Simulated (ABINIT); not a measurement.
# Excitons of ZnSe (Stilleite) on ever denser meshes, part 2 of 2

Aim: follow the lowest exciton of ZnSe (Stilleite) as the mesh is refined.

ABINIT 10.8.3; PBE and many-body steps on it, plane waves. Known limits of the many-body steps: not at the basis limit; no spin-orbit coupling; coarse k mesh; bindings not settled in the k mesh.

So far. Step 12 (Empty states on the mesh, 10×10×10 mesh, 34 bands): On this mesh the gap is 1.288 eV. Step 13 (k mesh (10×10×10)): The lowest state lies at 1.851 eV, 0.158 eV under the direct gap.

### Step 13. k mesh (10×10×10) (continued)

Mean over the three Cartesian directions of q; broadening 0.1 eV; transition window only. Limits: finite bands, cutoff and mesh; no spin-orbit coupling; exciton not shown settled in the k mesh. The ε₂ by photon energy; read off at these points:

| photon energy (eV) | BSE | no electron-hole interaction | Kohn-Sham, no shift |
| --- | --- | --- | --- |
| 0.00 | 0 | 0 | 0 |
| 0.15 | 0.0097 | 0.0068 | 0.0158 |
| 0.25 | 0.0164 | 0.0115 | 0.0271 |
| 0.40 | 0.027 | 0.0188 | 0.0463 |
| 0.55 | 0.0387 | 0.0267 | 0.0711 |
| 0.70 | 0.0523 | 0.0355 | 0.108 |
| 0.80 | 0.0629 | 0.0423 | 0.146 |
| 0.95 | 0.0826 | 0.0541 | 0.256 |
| 1.10 | 0.110 | 0.0692 | 0.604 |
| 1.20 | 0.135 | 0.0822 | 1.42 |
| 1.35 | 0.195 | 0.110 | 1.84 |
| 1.50 | 0.322 | 0.155 | 0.611 |
| 1.60 | 0.518 | 0.210 | 0.447 |
| 1.75 | 1.59 | 0.399 | 0.457 |
| 1.85 | 3.09 | 0.777 | 0.595 |
| 1.90 | 2.54 | 1.20 | 0.733 |
| 2.05 | 0.843 | 2.15 | 2.04 |
| 2.15 | 0.616 | 0.954 | 4.11 |
| 2.30 | 0.645 | 0.476 | 1.67 |
| 2.45 | 1.09 | 0.454 | 1.10 |
| 2.55 | 2.11 | 0.566 | 1.51 |
| 2.70 | 5.75 | 1.18 | 2.30 |
| 2.85 | 2.11 | 3.86 | 3.50 |
| 2.95 | 1.51 | 2.85 | 3.46 |
| 3.10 | 2.19 | 1.18 | 3.24 |
| 3.25 | 3.51 | 1.37 | 4.33 |
| 3.40 | 5.40 | 2.33 | 7.43 |
| 3.50 | 5.14 | 2.75 | 7.20 |
| 3.65 | 5.07 | 3.38 | 6.09 |
| 3.80 | 7.99 | 3.48 | 5.02 |
| 3.90 | 11.3 | 3.13 | 5.86 |
| 4.05 | 8.73 | 6.69 | 8.52 |
| 4.20 | 5.54 | 7.03 | 8.71 |
| 4.30 | 5.09 | 7.71 | 7.05 |
| 4.45 | 7.58 | 4.61 | 5.60 |
| 4.60 | 9.89 | 5.85 | 4.80 |
| 4.75 | 6.92 | 8.10 | 5.54 |
| 4.85 | 5.19 | 9.76 | 7.54 |
| 5.00 | 4.58 | 7.38 | 10.9 |

The window of bands is narrower than in the first exciton run, so this row is not like for like with it.

### Step 14. Empty states on the mesh, 12×12×12 mesh, 34 bands

This step: DFT, PBE, plane waves, norm-conserving pseudopotentials.

The input, run.abi:

```
acell 3*1.0 Angstrom
rprim 
  -0.000000000000 2.833800000000 2.833800000000
  2.833800000000 -0.000000000000 2.833800000000
  2.833800000000 2.833800000000 0.000000000000
ntypat 2
znucl 30 34
natom 2
typat 1 2
xred 
  0.000000000000 0.000000000000 0.000000000000
  0.250000000000 0.250000000000 0.250000000000
pp_dirpath "pseudos"
pseudos "Zn.upf, Se.upf"
ecut 48
ngkpt 12 12 12
nshiftk 1
shiftk 0 0 0
kptopt 1
chksymbreak 0
iscf -2
irdden 1
istwfk *1
nband 34
nbdbuf 4
tolwfr 1e-09
nstep 60
prtvol 0
indata_prefix "in"
outdata_prefix "out"
tmpdata_prefix "tmp"
```

Launch:

```bash
$ OMP_NUM_THREADS=1 mpirun -n 8 abinit run.abi > log
```

Wall time 25 s (8 MPI ranks of Arm Neoverse V1, shared host); peak memory 0.7 GiB; 3.4 min of CPU time.

This step gave:

* gap: 1.288 eV
* k of the valence top: 0, 0, 0
* k of the conduction bottom: 0, 0, 0
* least direct gap: 1.288 eV
* k points computed: 72
* lowest point of the top converged band, above the valence top: 12.58 eV

On this mesh the gap is 1.288 eV.

### Step 15. k mesh (12×12×12)

This step: Bethe-Salpeter equation on PBE with a scissors shift, plane waves, norm-conserving pseudopotentials.

Edit run.abi of step 14 so:

```diff
@@ -20,10 +20,21 @@
 chksymbreak 0
-iscf -2
+istwfk *1
+occopt 1
+irdwfk 1
+optdriver 99
+bs_calctype 1
+mbpt_sciss 0.720 eV
+bs_loband 20
+nband 23
+bs_exchange_term 1
+bs_coulomb_term 21
+bs_coupling 0
+bs_algorithm 1
+bs_freq_mesh 0 5 0.05 eV
+zcut 0.1 eV
+ecuteps 3
+ecutwfn 24
+inclvkb 2
+mdf_epsinf 7.39
 irdden 1
-istwfk *1
-nband 34
-nbdbuf 4
-tolwfr 1e-09
-nstep 60
-prtvol 0
 indata_prefix "in"
```

It took 14 min on 8 MPI ranks; peak memory 3.1 GiB; 1.9 h of CPU time.

Numbers from this step:

* direct gap of the transition levels: 2.009 eV
* transitions in the window: 5184
* first strong exciton (over a fiftieth of the strongest listed): 1.877 eV
* lowest state: 1.877 eV
* binding of the lowest state below the direct gap: 0.1320 eV
* Coulomb term of one mesh cell: 0.1291 eV

The binding is 1.0 times the screened Coulomb term of one mesh cell (0.13 eV), so it is not shown settled.

The lowest state lies at 1.877 eV, 0.132 eV under the direct gap.

The window of bands is narrower than in the first exciton run, so this row is not like for like with it.

### Step 16. Triplet (no exchange term)

Edit run.abi of step 15 so:

```diff
@@ -15,3 +15,3 @@
 ecut 48
-ngkpt 12 12 12
+ngkpt 4 4 4
 nshiftk 1
@@ -27,5 +27,5 @@
 bs_loband 20
-nband 23
-bs_exchange_term 1
-bs_coulomb_term 21
+nband 24
+bs_exchange_term 0
+bs_coulomb_term 11
 bs_coupling 0
@@ -37,4 +37,3 @@
 inclvkb 2
-mdf_epsinf 7.39
-irdden 1
+irdscr 1
 indata_prefix "in"
```

It took 5.1 s on 8 MPI ranks; peak memory 0.64 GiB.

The lowest triplet lies at 1.784 eV; without spin-orbit coupling triplets are dark, so no spectrum is read.

### Step 17. The runs together

Times are wall times on 8 MPI ranks of Arm Neoverse V1, shared host, good to a factor of about two.

| run | mesh | transitions | broadening (eV) | direct gap (eV) | lowest state (eV) | binding (eV) | mesh cell's term (eV) | tallest peak (eV) | height | time |
| --- | --- | --- | --- | --- | --- | --- | --- | --- | --- | --- |
| excitons | 4×4×4 | 384 | 0.1 | 2.009 | 1.802 | 0.207 | 0.212 | 3.65 | 50.2 | 5.1 s |
| model screening | 4×4×4 | 192 | 0.1 | 2.009 | 1.637 | 0.372 | 0.387 | 3.50 | 47.8 | 3.5 s |
| k mesh (6×6×6) | 6×6×6 | 648 | 0.1 | 2.009 | 1.750 | 0.259 | 0.258 | 3.80 | 17.8 | 10 s |
| k mesh (8×8×8) | 8×8×8 | 1536 | 0.1 | 2.009 | 1.812 | 0.196 | 0.194 | 3.70 | 13.8 | 50 s |
| k mesh (10×10×10) | 10×10×10 | 3000 | 0.1 | 2.009 | 1.851 | 0.158 | 0.155 | 3.90 | 11.3 | 3.7 min |
| k mesh (12×12×12) | 12×12×12 | 5184 | 0.1 | 2.009 | 1.877 | 0.132 | 0.129 | 4.30 | 9.58 | 14 min |
| triplet (no exchange term) | 4×4×4 | 384 | 0.1 | 2.009 | 1.784 | 0.225 | 0.212 | - | - | 5.1 s |

### Step 18. Outcome

```yaml
excitons: lowest state 1.802 eV (not settled in the k mesh)
model_screening: lowest state 1.637 eV (not settled in the k mesh)
k_mesh_6x6x6: lowest state 1.750 eV (not settled in the k mesh)
k_mesh_8x8x8: lowest state 1.812 eV (not settled in the k mesh)
k_mesh_10x10x10: lowest state 1.851 eV (not settled in the k mesh)
k_mesh_12x12x12: lowest state 1.877 eV (not settled in the k mesh)
triplet_no_exchange_term: lowest state 1.784 eV (not settled in the k mesh)
```

On the 4×4×4 mesh the lowest exciton lies at 1.802 eV, 0.207 eV below the direct gap; one cell of the mesh carries a screened Coulomb term of 0.21 eV, so this binding is not shown settled. Between the two densest meshes the binding falls by 1.00 of the fall in the mesh cell's term (the screened Coulomb energy of a charge repeated on the supercell that the mesh stands for). The binding is still 1.0 times that term, so the mesh does not resolve the exciton and no limit can be drawn. Model screening, against «excitons (4×4×4)»: the lowest state moves by −0.164 eV (keys changed: nband, bs_coulomb_term, irdscr, mdf_epsinf and irdden). k mesh (6×6×6), against «model screening (4×4×4)»: the lowest state moves by +0.113 eV (keys changed: ngkpt). k mesh (8×8×8), against «k mesh (6×6×6)»: the lowest state moves by +0.062 eV (keys changed: ngkpt). k mesh (10×10×10), against «k mesh (8×8×8)»: the lowest state moves by +0.038 eV (keys changed: ngkpt). k mesh (12×12×12), against «k mesh (10×10×10)»: the lowest state moves by +0.026 eV (keys changed: ngkpt). Triplet (no exchange term), against «excitons (4×4×4)»: the lowest state moves by −0.017 eV (keys changed: bs_exchange_term). Triplets are dark. A rigid shift treats all transitions alike. In the G0W0 table the openings from the upper filled bands to the empty bands at the same k run from +0.72 to +0.90 eV (median +0.90), where the shift is +0.72 eV, so peaks stand off by such differences. Lines within a few meV of each other can be one level split by numerical noise, or distinct levels. Screening is static and electronic alone, and only transitions inside the band window count. The 4×4×4 mesh is coarse for this cell, which bears on the long-range parts of exchange and screening. The many-body steps are scalar-relativistic: spin-orbit coupling is not in them.

[Paths, hosts, dates, memory and timing lines, banners, echoed tables and standing remarks are left out of the program output.]

[Logs are printed without paths, hosts, clocks, repeated set-up lines and the standing remarks that a program may print on its own settings, such as how far it seeks lower states.]

[Runs of the session that timed out or met a known fault of the program may be left out.]

[Hosts, paths, dates, database ids (printed as entryN), source tags and the programs' standing remarks are cut or masked in the printed files.]

[G0W0 gaps are taken among the corrected bands and points alone; a level outside them can change the order at an edge.]

[Where the unnamed code stands beside ABINIT at settings called matched, ABINIT's density can come from a denser mesh and the files from another edition; pairs whose starting gaps differed by over 0.03 eV were left out, so agreement reads better than it is.]
